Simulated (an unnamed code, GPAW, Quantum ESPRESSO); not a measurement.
# Sr2MgAl3: valence-band photoemission, part 2 of 8

Wanted: projected DOS of Sr2MgAl3, weighted into photoemission and X-ray emission spectra, at several levels of theory.

unnamed code, Quantum ESPRESSO 7.5 and GPAW 26.7.0; DFT, LDA, plane-wave PAW, default files, scalar-relativistic (the session's first sound run).

So far. Step 2 (Self-consistent run, DOS and bands): At this lattice the functional leaves a pressure of -6.6 GPa, which narrows the bands against the functional's own equilibrium. At the Fermi level the DOS is 9.79 states/eV a cell.

## 3. With PBEsol

This step: DFT, PBEsol, plane-wave PAW, default files, scalar-relativistic (unnamed code).

The run is repeated with PBEsol on the same cell, to see how much the levels hang on the functional.

Contents of input.yaml:

```yaml
crystal:
  lattice:
    - [6.3699, 0.0, 0.0]
    - [-3.18495, 5.5164952196, 0.0]
    - [0.0, 0.0, 10.14]
  atoms:
    - { symbol: Sr, position: [0.6666666667, 0.3333333333, 0.94038] }
    - { symbol: Sr, position: [0.3333333333, 0.6666666667, 0.44038] }
    - { symbol: Sr, position: [0.6666666667, 0.3333333333, 0.55962] }
    - { symbol: Sr, position: [0.3333333333, 0.6666666667, 0.05962] }
    - { symbol: Al, position: [0.6672, 0.8336, 0.75] }
    - { symbol: Al, position: [0.8336, 0.1664, 0.25] }
    - { symbol: Al, position: [0.1664, 0.3328, 0.75] }
    - { symbol: Al, position: [0.3328, 0.1664, 0.25] }
    - { symbol: Al, position: [0.1664, 0.8336, 0.75] }
    - { symbol: Al, position: [0.8336, 0.6672, 0.25] }
    - { symbol: Mg, position: [0.0, 0.0, 0.5] }
    - { symbol: Mg, position: [0.0, 0.0, 0.0] }
kpoints:
  mp_grid: { grid: [6, 6, 4] }
  band_path:
    path:
      - [[0.0, 0.0, 0.0], [0.5, 0.0, 0.0], [0.333333, 0.333333, 0.0], [0.0, 0.0, 0.0], [0.0, 0.0, 0.5], [0.5, 0.0, 0.5], [0.333333, 0.333333, 0.5], [0.0, 0.0, 0.5]]
      - [[0.5, 0.0, 0.5], [0.5, 0.0, 0.0]]
      - [[0.333333, 0.333333, 0.5], [0.333333, 0.333333, 0.0]]
    npoints: 10
scf:
  occupations: { method: fermi_dirac, width: 0.05 }
  n_extra_bands: 28
hamiltonian:
  xc: pbesol
  pseudopotentials: { kind: paw }
output:
  forces: true
  stress: true
  dos:
    projected: true
    de: 0.05
    e_range: [-30, 12]
    nscf_kmesh: { grid: [12, 12, 6] }
  fatbands: true
```

On the command line:

```console
> dft run input.yaml --threads 4 --pin off --max-ram 12288MiB --backend cpu --events-out ev --progress --plain --runs-dir out
```

Numbers of over 12 decimals in the logs are rounded to 6 here.

Output:

```text
[...]
Crystal: 12 atoms, lattice volume = 356.315 Å³
Basis set: ecut = 420 eV, 6957 PW (Γ), exchange–correlation on 90×90×144 points (8 copies of the dense FFT grid, shifted against one another)
Bands: 67, of which v1, the nominal top of the filled ones, is band 39 counted from 1 (38 counted from 0)
Symmetry: 24 space group operations
[...]
k-points: 21 of 144
[...]
SCF iter   1: F=—  HF=-20941.323738 eV  |F-HF|=—  |Δ(HF+E_count)|=         —  Δρ=2.06e-3  dr2=3.16e-2  ethr=1.77e-3  ⟨swp⟩=9.0  Hψ=8359  notcnv=0  defer=194
[...]
SCF iter   6: F=-20941.318256 eV  HF=-20941.318256 eV  |F-HF|=1.10e-8  |Δ(HF+E_count)|=   2.75e-7  Δρ=3.59e-6  dr2=4.66e-8  ethr=1.28e-10  ⟨swp⟩=14.5  Hψ=10351  notcnv=0
SCF 1 converged in 6 iterations: F = -20941.318256 eV  dr2 = 4.66e-8
[...]
NSCF: frozen V_eff on 93 k-points
[...]
SCF converged after 6 iterations
Free energy (F): -20941.318256 eV
[...]
Internal energy: -20941.240969 eV  (E = F + TS)
E sigma→0 (E₀):  -20941.279612 eV
Entropy (-TS):   -0.077287 eV (-6.441 meV/atom)
Fermi energy:    5.592350 eV
[...]
--- Forces (eV/Å), atoms counted from 1 ---
  atom   1  Sr    -0.00000000    -0.00000000    -0.17426086
  atom   2  Sr     0.00000000     0.00000000    -0.17426086
  atom   3  Sr    -0.00000000    -0.00000000     0.17426086
  atom   4  Sr     0.00000000     0.00000000     0.17426086
  atom   5  Al    -0.12354640    -0.07132955     0.00000000
  atom   6  Al    -0.12354640     0.07132955     0.00000000
  atom   7  Al     0.00000000     0.14265910     0.00000000
  atom   8  Al     0.12354640     0.07132955     0.00000000
  atom   9  Al     0.12354640    -0.07132955     0.00000000
  atom  10  Al     0.00000000    -0.14265910     0.00000000
  atom  11  Mg    -0.00000000    -0.00000000     0.00000000
  atom  12  Mg     0.00000000    -0.00000000     0.00000000
  max |Σ_I F_I| component: 5.55e-17 eV/Å
--- Stress (GPa, compression-positive) ---
       -5.378786       0.000000       0.000000
        0.000000      -5.378786       0.000000
        0.000000       0.000000      -6.042692
  P = ⅓ Tr σ = -5.6001 GPa (-56.001 kbar)
--- Band table (eV; the first three rows and the last of 21) ---
  k-point 0: bands = [... 35 lower, 4.2954, 4.5584, 4.5584, 4.8979, 4.8979, 5.2563, 6.2676, 6.2676, ... 24 higher]
  k-point 1: bands = [... 35 lower, 4.3148, 4.5061, 4.5061, 5.0956, 5.0956, 5.9450, 6.0398, 6.0398, ... 24 higher]
  k-point 2: bands = [... 35 lower, 4.4053, 4.4053, 4.4053, 5.5506, 5.5506, 5.5506, 5.5506, 6.1129, ... 24 higher]
  k-point 20: bands = [... 35 lower, 4.7389, 5.2553, 5.2553, 5.2935, 5.2935, 5.8919, 5.8919, 7.3895, ... 24 higher]
```

The job ended after 64 s (4 threads of Arm Neoverse V2, shared host; peak memory 1.4 GiB; 4.2 min of CPU time).

This step gave:

| Quantity | Value |
| --- | --- |
| free energy | -20941.3183 eV |
| energy at zero smearing | -20941.2796 eV |
| smearing term TS | 0.07729 eV |
| Fermi energy | 5.592 eV |
| pressure | -5.600 GPa |
| share of occupied states in no projected shell | 0.0322 of the occupied states in the window |
| DOS at the Fermi level | 9.578 states/eV/cell |

Electronic bands along the path, in eV, zero at the Fermi level; # counts the bands kept:

| point | #13 | #14 | #15 | #16 | #17 | #18 | #19 | #20 |
| --- | --- | --- | --- | --- | --- | --- | --- | --- |
| Γ | -1.03 | -1.03 | -0.69 | -0.69 | -0.33 | 0.68 | 0.68 | 0.80 |
| halfway | -0.60 | -0.56 | -0.38 | -0.35 | 0.06 | 0.06 | 0.75 | 1.51 |
| M | -0.41 | 0.26 | 0.41 | 0.82 | 0.90 | 0.99 | 1.03 | 1.18 |
| halfway | -0.10 | -0.02 | 0.26 | 0.42 | 0.57 | 0.82 | 0.92 | 1.09 |
| K | -0.49 | -0.38 | 0.16 | 0.16 | 0.41 | 0.41 | 0.48 | 1.26 |
| halfway | -0.95 | -0.70 | -0.01 | 0.09 | 0.10 | 0.25 | 0.66 | 1.75 |
| Γ | -1.03 | -1.03 | -0.69 | -0.69 | -0.33 | 0.68 | 0.68 | 0.80 |
| halfway | -1.08 | -1.08 | -0.49 | -0.49 | 0.35 | 0.45 | 0.45 | 0.56 |
| A | -1.19 | -1.19 | -0.04 | -0.04 | -0.04 | -0.04 | 0.52 | 0.52 |
| halfway | -0.62 | -0.62 | -0.28 | -0.28 | 0.15 | 0.15 | 1.10 | 1.10 |
| L | -0.07 | -0.07 | 0.60 | 0.60 | 0.80 | 0.80 | 1.51 | 1.51 |
| halfway | -0.42 | -0.42 | 0.31 | 0.31 | 0.62 | 0.62 | 1.50 | 1.50 |
| H | -0.34 | -0.34 | -0.30 | -0.30 | 0.30 | 0.30 | 1.80 | 1.80 |
| halfway | -0.55 | -0.55 | -0.12 | -0.12 | 0.25 | 0.25 | 1.21 | 1.21 |
| A | -1.19 | -1.19 | -0.04 | -0.04 | -0.04 | -0.04 | 0.52 | 0.52 |
| jump to L | -0.07 | -0.07 | 0.60 | 0.60 | 0.80 | 0.80 | 1.51 | 1.51 |
| halfway | -0.33 | 0.27 | 0.41 | 0.75 | 0.86 | 0.95 | 1.34 | 1.38 |
| M | -0.41 | 0.26 | 0.41 | 0.82 | 0.90 | 0.99 | 1.03 | 1.18 |
| jump to H | -0.34 | -0.34 | -0.30 | -0.30 | 0.30 | 0.30 | 1.80 | 1.80 |
| halfway | -0.35 | -0.31 | -0.31 | -0.28 | 0.44 | 0.44 | 1.14 | 1.51 |
| K | -0.49 | -0.38 | 0.16 | 0.16 | 0.41 | 0.41 | 0.48 | 1.26 |

Of the projections kept (Sr s, Al s, Al p, Mg s, not projected), the largest for each band there; the rest of the weight can lie on other orbitals:

| point | #13 | #14 | #15 | #16 | #17 | #18 | #19 | #20 |
| --- | --- | --- | --- | --- | --- | --- | --- | --- |
| Γ | Al p 0.96 | Al p 0.96 | Al p 0.76 | Al p 0.76 | Al s 0.32 | Al p 0.69 | Al p 0.69 | Sr s 0.66 |
| M | Al p 0.81 | Mg s 0.56 | Al p 0.67 | not projected 0.55 | Al p 0.77 | Sr s 0.49 | Al p 0.78 | not projected 0.50 |
| K | Al p 0.76 | Al p 0.81 | Al p 0.77 | Al p 0.77 | Al s 0.43 | Al s 0.43 | Mg s 0.50 | not projected 0.65 |
| Γ | Al p 0.96 | Al p 0.96 | Al p 0.76 | Al p 0.76 | Al s 0.32 | Al p 0.69 | Al p 0.69 | Sr s 0.66 |
| A | Al p 0.94 | Al p 0.94 | Al p 0.70 | Al p 0.70 | Al p 0.70 | Al p 0.70 | Sr s 0.36 | Sr s 0.36 |
| L | Al p 0.75 | Al p 0.75 | not projected 0.34 | not projected 0.34 | Al p 0.67 | Al p 0.67 | Al p 0.55 | Al p 0.55 |

Side by side:

| quantity | this run | base run | difference |
| --- | --- | --- | --- |
| DOS at the Fermi level (states/eV/cell) | 9.5781 | 9.7882 | -0.210 |

Of the bands kept, 5 cross the Fermi level on this path.

(Part 2 of 8 ends here.)

[Logs are printed without paths, hosts, clocks, repeated set-up lines and the standing remarks that a program may print on its own settings, such as how far it seeks lower states.]

[Hosts, paths, dates, database ids (printed as entryN), source tags and the programs' standing remarks are cut or masked in the printed files.]

[Maps of the electrostatic potential energy from the unnamed code leave out the sawtooth potential of an applied field or a dipole correction, so their vacuum need not be flat; work functions include it.]

[Peak lists hold at most the 14 tallest peaks of each spectrum; further lines can be left out.]
